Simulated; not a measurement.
# Angle-resolved view of the (210) face of CsCl-type CaCd (slab Ca6Cd5), part 2 of 3

Aim: the bands that angle-resolved photoemission would see on the (210) face of CsCl-type CaCd (slab Ca6Cd5), and the vacuum level.

DFT, PBEsol, plane-wave PAW, default files, scalar-relativistic (the session's first sound run).

So far, work function, upper face (eV): step 3 (relaxation) 2.87.

**4. Bands by layer (continued)**

A(k,E), top over k along the path and E. Zero: Fermi level.

Ten even steps from '0' (0.01 eV⁻¹) to '9' (3.99 eV⁻¹), each cell a mean:
```
7788999888887888777777779987888899877
7666778887666676666677765556777776677
7775434799999877766666555566544455677
2212357655444565455566775333445544322
4455664433333223432223346753221233444
3335432111111122224444445655444333333
5653343322111111343333333465543345555
1123322222222223211122211023333321111
1211012212212220111110001100222332221
0010000122111111000000110001122211100
4310000000111111111111000110000011234
1133200000000000000000111000112222221
2211233100000001111111000012222222222
1111001233333320000000012321221111111
0010111000011111111122321022000000000
0000101111000011122211002200000000000
0000010001111111110012220000000000000
0000000110000000111110000000000000000
0000000000011110000000000000000000000
0000000000000000000000000000000000000
0000000000000000000000000000000000000
0000000000000000000000000000000000000
```
Columns: k along the path (Å⁻¹) from 0 to 2.39 (not evenly spaced); rows upwards: E (eV) from -7.7 to 2.55.

A(k,E), middle over k along the path and E. Zero: Fermi level.

Ten even steps from '_' (0.01 eV⁻¹) to '@' (3.41 eV⁻¹), each cell a mean:
```
++++**##%%%%@@@@@@%%##******############%%%%##**##%%##**++++++++++**++++++
++++======----==++******##****++========++++++++==----==++++++++++++====++
==----::::..::==++++******++==++++**++++++**==::::::::--------------======
..____....--++==++==--::::----::::::--------++**::....::::------::::......
::::::::--++--==::::::::::::::--::............--++--::....____......::::::
------**++----..__________......::..::::::::::::==##------------::::------
**##%%==--==::::................::------------====++%%++++++++++++++++++**
--....::==::....::................::::::----::....__::**::::::....::------
__..__::__..::................__..........______....____++--::--==::....__
____::________................::____________....______....--==--::::..____
++++..______________........................______....__________::::--++++
----==--::__________________________________......______..........::------
......::--++--..______________..::..::::....________......::------::......
::::______..--==++++==------::__________________........==--::::::::::::::
____::..__________..::------......______............====__________________
______..::__________________..::............__..====______________________
__________::::__________________::::....::--====__________________________
______________::::..__________..::::----::..______________________________
__________________..::::::::::..__________________________________________
__________________________________________________________________________
__________________________________________________________________________
__________________________________________________________________________
```
Columns: k along the path (Å⁻¹) from 0 to 2.39 (not evenly spaced); rows upwards: E (eV) from -7.7 to 2.55.

Peaks of A(k,E) at the labelled points: for each region the eleven nearest the zero at most, each over 6 % of that point's highest, and the highest may be left out; weight and spread sum the levels within three half widths or 0.3 eV, so near peaks share levels. Peaks of the spectral function, the first 40 of 132 rows:

```
point  weight on  E (eV)  A (1/eV)  weight near the peak  rms spread of levels (eV)
    X      total    -1.5     4.295                     1                          0
    X      total   -0.68     8.878                     4                      0.117
    X      total   -0.46     8.957                     5                      0.179
    X      total   -0.22     5.397                     3                      0.118
    X      total    0.18     5.461                     3                      0.112
    X      total     0.4     7.846                     3                      0.112
    X      total    0.76     4.911                     1                          0
    X      total    1.42      10.7                     5                      0.144
    X      total     1.7     11.97                     5                      0.136
    X      total    2.12     8.731                     4                      0.132
    X      total     2.4     7.394                     5                      0.178
    X        top   -2.42     3.721                 0.955                      0.017
    X        top    -1.5     1.827                 0.433                          0
    X        top   -0.68     2.477                 1.267                      0.111
    X        top   -0.46      3.26                 1.616                      0.171
    X        top   -0.22     1.894                 1.099                      0.118
    X        top    0.18     1.855                 1.163                      0.106
    X        top     0.4     3.272                 1.163                      0.106
    X        top    0.76     2.205                 0.462                          0
    X        top    1.42     4.415                 1.971                       0.14
    X        top     1.7     4.732                 2.067                      0.138
    X        top    2.12     3.214                 1.359                      0.124
    X     middle    -1.5      0.64                 0.133                          0
    X     middle    -0.7     3.984                 1.464                      0.116
    X     middle   -0.46     2.431                 1.765                      0.184
    X     middle   -0.22     1.607                 0.802                      0.118
    X     middle    0.18     1.749                 0.673                      0.122
    X     middle    0.42     1.321                 0.673                      0.122
    X     middle    0.76     0.498                 0.075                          0
    X     middle    1.36     1.871                 0.572                      0.052
    X     middle     1.7     2.491                 0.858                      0.125
    X     middle    2.12     2.287                 1.277                      0.142
    X     middle     2.2     2.168                 1.277                      0.142
    Γ      total   -1.84     4.342                     1                          0
    Γ      total   -1.38     4.442                     1                          0
    Γ      total   -1.04      4.43                     1                          0
    Γ      total   -0.56      4.28                     1                          0
    Γ      total    0.18     4.486                     1                          0
    Γ      total    0.64     8.308                     2                      0.017
    Γ      total    1.08     6.554                     4                      0.107
```

The DOS has structure finer than the step of the table below, so its rows give means over 1 eV, whole bins alone (the curve runs from -25.1 to 2.27 eV). Peaks (eV: height): total -23.0: 37.4, -22.6: 40.2, -22.2: 42.0, -8.5: 126; Cd 4d -8.5: 125; Cd 5s -3.6: 3.45, -0.4: 0.856; Ca 4s -5.0: 1.14, -2.2: 1.74, -1.7: 2.37, -0.9: 3.16.

* holds the states left over by the projection beside any projected weight of its own, shared among the starred shells. The DOS by E, zero at the Fermi level; means over each step; 7 of 8 lines; values in states/eV/cell:

```
E (eV)    total    Cd 4d   Cd 5s   Ca 4s   Ca 3d*   Cd 5p*    Ca 4p
   -24  0.00737        0  1.1e-5  6.2e-6        0        0        0
   -23     21.4  0.00691  0.0337  0.0198        0   1.0e-4        0
   -22     14.6  0.00770  0.0296  0.0167        0   1.0e-4        0
   -21        0        0       0       0        0        0        0
   -20        0        0       0       0        0        0        0
   -19        0        0       0       0        0        0        0
   -18        0        0       0       0        0        0        0
   -17        0        0       0       0        0        0        0
   -16        0        0       0       0        0        0        0
   -15        0        0       0       0        0        0        0
   -14        0        0       0       0        0        0        0
   -13        0        0       0       0        0        0        0
   -12        0        0       0       0        0        0        0
   -11        0        0       0       0        0        0        0
   -10        0        0       0       0        0        0        0
    -9     26.7     26.5  0.0244  0.0592   0.0202   0.0169  0.00959
    -8     23.3     23.3  0.0300  0.0231   0.0149   0.0125  0.00638
    -7        0        0       0       0        0        0        0
    -6    0.666  0.00127   0.333   0.323  0.00192  0.00204  0.00403
    -5     2.10   0.0118    1.22   0.819   0.0139   0.0139   0.0220
    -4     3.70   0.0303    2.76   0.746   0.0645   0.0567   0.0389
    -3     2.93   0.0184    2.42   0.233    0.135    0.114   0.0138
    -2     2.57   0.0107   0.626    1.52    0.220    0.189  0.00507
    -1     5.59   0.0270   0.544    2.77     1.21     1.02  0.00912
     0     8.57   0.0179   0.522    1.42     3.60     3.01  0.00376
     1     10.7   0.0185   0.242   0.943     5.16     4.30  0.00214
```

Simulated valence spectra by photon energy, shown to 13 eV, since a deeper line would dwarf them at some energies; the 100 % can be that line's tail at the edge; this run's widths, added to any smearing of the DOS itself: Gaussian 0.45 eV, Lorentzian 0.2 eV. Intensity against binding energy, zero at the Fermi level; values in % of the maximum within 13 eV:

```
binding energy (eV)  21.2 eV  100 eV  600 eV  1486.7 eV  5950 eV
               -1.0    0.410   0.448  0.0462     0.0484   0.0966
               -0.5     1.35    1.42  0.0773     0.0811    0.201
                0.0     10.8    11.1   0.345      0.359     1.14
                0.5     17.4    18.3   0.653      0.721     2.39
                1.0     7.94    9.13   0.513      0.616     2.03
                1.5     3.59    4.52   0.384      0.488     1.66
                2.0     2.06    2.82   0.324      0.431     1.58
                2.5     1.36    2.05   0.325      0.465     1.98
                3.0     1.23    2.20   0.469      0.718     3.38
                3.5     1.11    2.44   0.610      0.937     4.40
                4.0    0.829    2.07   0.597      0.892     3.98
                4.5    0.625    1.57   0.512      0.727     2.94
                5.0    0.530    1.25   0.473      0.629     2.22
                5.5    0.476   0.863   0.447      0.544     1.50
                6.0    0.525   0.721   0.507      0.558     1.05
                6.5    0.710   0.755   0.697      0.710    0.816
                7.0     1.25    1.25    1.25       1.27     1.32
                7.5     3.16    2.99    3.20       3.25     3.30
                8.0     22.9    20.1    23.6       24.3     24.7
                8.5     98.1    96.6    98.5       98.6     98.5
                9.0     29.9    32.7    29.2       28.3     27.9
                9.5     3.63    3.85    3.58       3.52     3.50
               10.0     1.34    1.42    1.33       1.32     1.32
               10.5    0.721   0.783   0.718      0.712    0.717
               11.0    0.453   0.513   0.454      0.450    0.454
               11.5        -   0.374   0.315      0.312    0.316
               12.0        -   0.295   0.233      0.230    0.234
               12.5        -   0.247   0.181      0.178    0.182
```

Maxima picked by a test of local sharpness, so broad peaks and shoulders can be missing; peaks within 0.45 eV of a curve's cut are left out. Valence peaks, by row:

```
photon energy (eV)  binding energy (eV)  height (% of the maximum within 13 eV)  main shell  its share (%)
              21.2                 8.55                                     100       Cd 4d          99.67
              21.2                 0.35                                   18.39      Ca 3d*          94.54
               100                23.05                                   225.8       Ca 3p          99.98
               100                 8.55                                     100       Cd 4d          99.58
               100                  0.4                                   19.21      Ca 3d*          90.89
               600                22.95                                   26.38       Ca 3p          99.88
               600                 8.55                                     100       Cd 4d          99.97
              1487                22.55                                   19.22       Ca 3p          99.77
              1487                  8.5                                     100       Cd 4d          99.96
              5950                 22.5                                   19.51       Ca 3p          99.45
              5950                  8.5                                     100       Cd 4d          99.84
              5950                  3.6                                   4.434       Cd 5s           91.3
```

From the Fermi level. Table of planar mean, electrostatic potential by z:

```
z (Å)  planar mean, electrostatic potential (eV)
  0.0                                       2.88
  0.5                                       2.88
  1.0                                       2.88
  1.5                                       2.88
  2.0                                       2.88
  2.5                                       2.87
  3.0                                       2.87
  3.5                                       2.85
  4.0                                       2.81
  4.5                                       2.70
  5.0                                       2.44
  5.5                                       1.83
  6.0                                      0.172
  6.5                                      -2.76
  7.0                                      -4.32
  7.5                                      -4.25
  8.0                                      -5.22
  8.5                                      -4.91
  9.0                                      -3.62
  9.5                                      -4.07
 10.0                                      -4.48
 10.5                                      -3.65
 11.0                                      -3.62
 11.5                                      -4.47
 12.0                                      -4.11
 12.5                                      -3.60
 13.0                                      -4.86
 13.5                                      -5.25
 14.0                                      -4.28
 14.5                                      -4.34
 15.0                                      -2.86
 15.5                                     0.0724
 16.0                                       1.80
 16.5                                       2.43
 17.0                                       2.70
 17.5                                       2.81
 18.0                                       2.85
 18.5                                       2.87
 19.0                                       2.87
 19.5                                       2.88
 20.0                                       2.88
 20.5                                       2.88
 21.0                                       2.88
```

Window up to 2.3 eV. Shell moments, by row:

```
element  shell  occupied states an atom  centre of occupied part (eV)  rms width of occupied part (eV)  centre up to the window's top (eV)  rms width up to the window's top (eV)
     Ca     4s                     1.24                        -2.302                            2.308                              -1.552                                  2.497
     Ca     3p                    5.979                        -22.63                           0.3675                              -22.63                                 0.3675
     Cd     5s                    1.671                        -3.596                            2.143                              -3.309                                  2.356
     Cd    5p*                    0.575                       -0.8556                            1.183                               0.976                                  1.193
     Cd     4d                    9.981                        -8.503                           0.4012                              -8.495                                 0.4891
     Ca    3d*                   0.5713                       -0.8433                            1.157                              0.9807                                  1.183
```

Broadened DOS, unweighted empty DOS against E, zero at the Fermi level; read off at these points:

E (eV), broadened DOS, unweighted empty DOS (states/eV/cell) and a bar:
```
    -0.93        0.0 
    -0.82        0.0 
    -0.72        0.0 
    -0.53        0.1 
    -0.42        0.2 
    -0.33        0.5 #
    -0.23        1.2 ##
    -0.03        3.6 #######
     0.07        5.1 ##########
     0.17        6.5 #############
     0.28        7.6 ###############
     0.47        8.9 ##################
     0.57        9.3 ##################
     0.68        9.5 ###################
     0.78        9.7 ###################
     0.97       10.3 ####################
     1.07       10.8 #####################
     1.18       11.4 ######################
     1.27       12.1 ########################
     1.48       13.8 ###########################
     1.57       14.6 #############################
     1.68       15.3 ##############################
```

The spectra weight each projected shell by its atomic cross section (Dirac–Hartree–Slater) and angular factor, for unpolarised light with the analyser at 54.7° from the beam. Broadening, on top of any smearing of the DOS itself: a Gaussian of 0.45 eV and a Lorentzian of 0.2 eV plus 0 times the binding energy (full widths), Fermi edge at 300 K. Each atom is damped by exp[−depth/(λ cos θ)], θ = 75° from the normal, λ from the universal curve. Curves are cut 10 eV under the photon energy, above any shell that the free atom's threshold puts out of reach, or at the lower edge of the window: 11.2 eV at 21.2 eV, 25.1 eV at 100 eV, 25.1 eV at 600 eV, 25.1 eV at 1486.7 eV and 25.1 eV at 5950 eV. A star in tables and legends marks shells that hold the states left over by the projection (5.8 % of the filled ones), a stand-in for orbitals that the files don't project on. Dipole terms alone, which is rough above 3 keV; no background, satellites or final-state effects.

How the area divides among the shells (%):

```
 shell  21.2 eV  100 eV  600 eV  1486.7 eV  5950 eV
 Ca 4s      1.2     1.2     0.5        0.7      2.1
 Ca 3p      0.0    67.5    30.2       24.4     21.9
 Cd 5s      0.1     0.9     0.9        1.7      9.0
 Cd 4d     76.9    23.7    68.0       72.9     66.3
Ca 3d*     21.1     6.6     0.2        0.1      0.0
```

Cross sections used, in Mb an electron:

```
 shell  21.2 eV  100 eV  600 eV  1486.7 eV  5950 eV
 Ca 4s    0.084   0.018  9.9e-4     1.7e-4   6.9e-6
 Ca 3p        -    0.22   0.012     0.0011   1.5e-5
 Cd 5s   0.0084   0.020  0.0017     3.6e-4   2.6e-5
 Cd 4d     0.96   0.086   0.022     0.0026   3.2e-5
Ca 3d*      3.3    0.23  9.2e-4     3.2e-5   9.2e-8
```

Regions along c: top from 12.2 to 18.8 Å, middle from 9.3 to 12.2 Å. The top region's edge passes close to a layer, so the weights are only a guide.

States with weight above 0.08 nearest the zero at X of the zone, within the window kept, -6.0 to 2.6 eV (levels that the program groups as degenerate share a row):

```
E (eV)  weight, total  weight, top  weight, middle
 -0.70           1.00         0.15            0.69
 -0.67           1.00         0.36            0.27
 -0.48           1.00         0.41            0.18
 -0.44           1.00         0.34            0.32
 -0.21           1.00         0.35            0.30
  0.18           1.00         0.32            0.37
  0.38           1.00         0.45            0.11
  0.44           1.00         0.40            0.20
  0.76           1.00         0.46            0.07
  1.34           1.00         0.35            0.29
```

States with weight above 0.08 nearest the zero at Γ of the zone, within the window kept, -6.0 to 2.6 eV (levels that the program groups as degenerate share a row):

```
E (eV)  weight, total  weight, top  weight, middle
 -1.38           1.00         0.34            0.31
 -1.03           1.00         0.41            0.17
 -0.57           1.00         0.39            0.22
  0.17           1.00         0.41            0.17
  0.62           1.00         0.38            0.23
  0.66           1.00         0.36            0.28
  1.06           1.00         0.39            0.19
  1.21           1.00         0.46            0.08
  1.31           1.00         0.43            0.14
  1.33           1.00         0.27            0.47
```

States with weight above 0.08 nearest the zero at Y of the zone, within the window kept, -6.0 to 2.6 eV (levels that the program groups as degenerate share a row):

```
E (eV)  weight, total  weight, top  weight, middle
 -1.25           1.00         0.37            0.26
 -0.83           1.00         0.25            0.50
 -0.53           1.00         0.37            0.26
 -0.32           1.00         0.37            0.26
 -0.09           1.00         0.41            0.17
  0.07           1.00         0.43            0.14
  0.45           1.00         0.42            0.15
  0.83           1.00         0.46            0.07
  0.96           1.00         0.37            0.27
  1.06           1.00         0.39            0.21
```

States with weight above 0.08 nearest the zero at S of the zone, within the window kept, -6.0 to 2.6 eV (levels that the program groups as degenerate share a row):

```
E (eV)  weight, total  weight, top  weight, middle
 -1.11           1.00         0.39            0.23
 -0.92           1.00         0.45            0.10
 -0.54           1.00         0.28            0.44
 -0.51           1.00         0.28            0.45
 -0.24           1.00         0.34            0.32
  0.08           1.00         0.41            0.18
  0.13           1.00         0.36            0.28
  0.76           1.00         0.46            0.07
  1.04           1.00         0.38            0.24
  1.04           1.00         0.39            0.23
```

The largest force component on a free atom is 0.011 eV/Å, so the atoms are at rest for these settings too. At the Fermi level the DOS is 7.04 states/eV a cell.

The run (SCF, states at listed k-points and DOS, PBEsol, Ca6Cd5, 11 atoms, k-mesh 10×6×1, cutoff 420 eV) took 75 s on 4 threads of Arm Neoverse V1, shared host.

[end of part 2 of 3]

[Logs are printed without paths, hosts, clocks, repeated set-up lines and the standing remarks that a program may print on its own settings, such as how far it seeks lower states.]

[Hosts, paths, dates, database ids (printed as entryN), source tags and the programs' standing remarks are cut or masked in the printed files.]

[Maps of the electrostatic potential energy from the program leave out the sawtooth potential of an applied field or a dipole correction, so their vacuum need not be flat; work functions include it.]
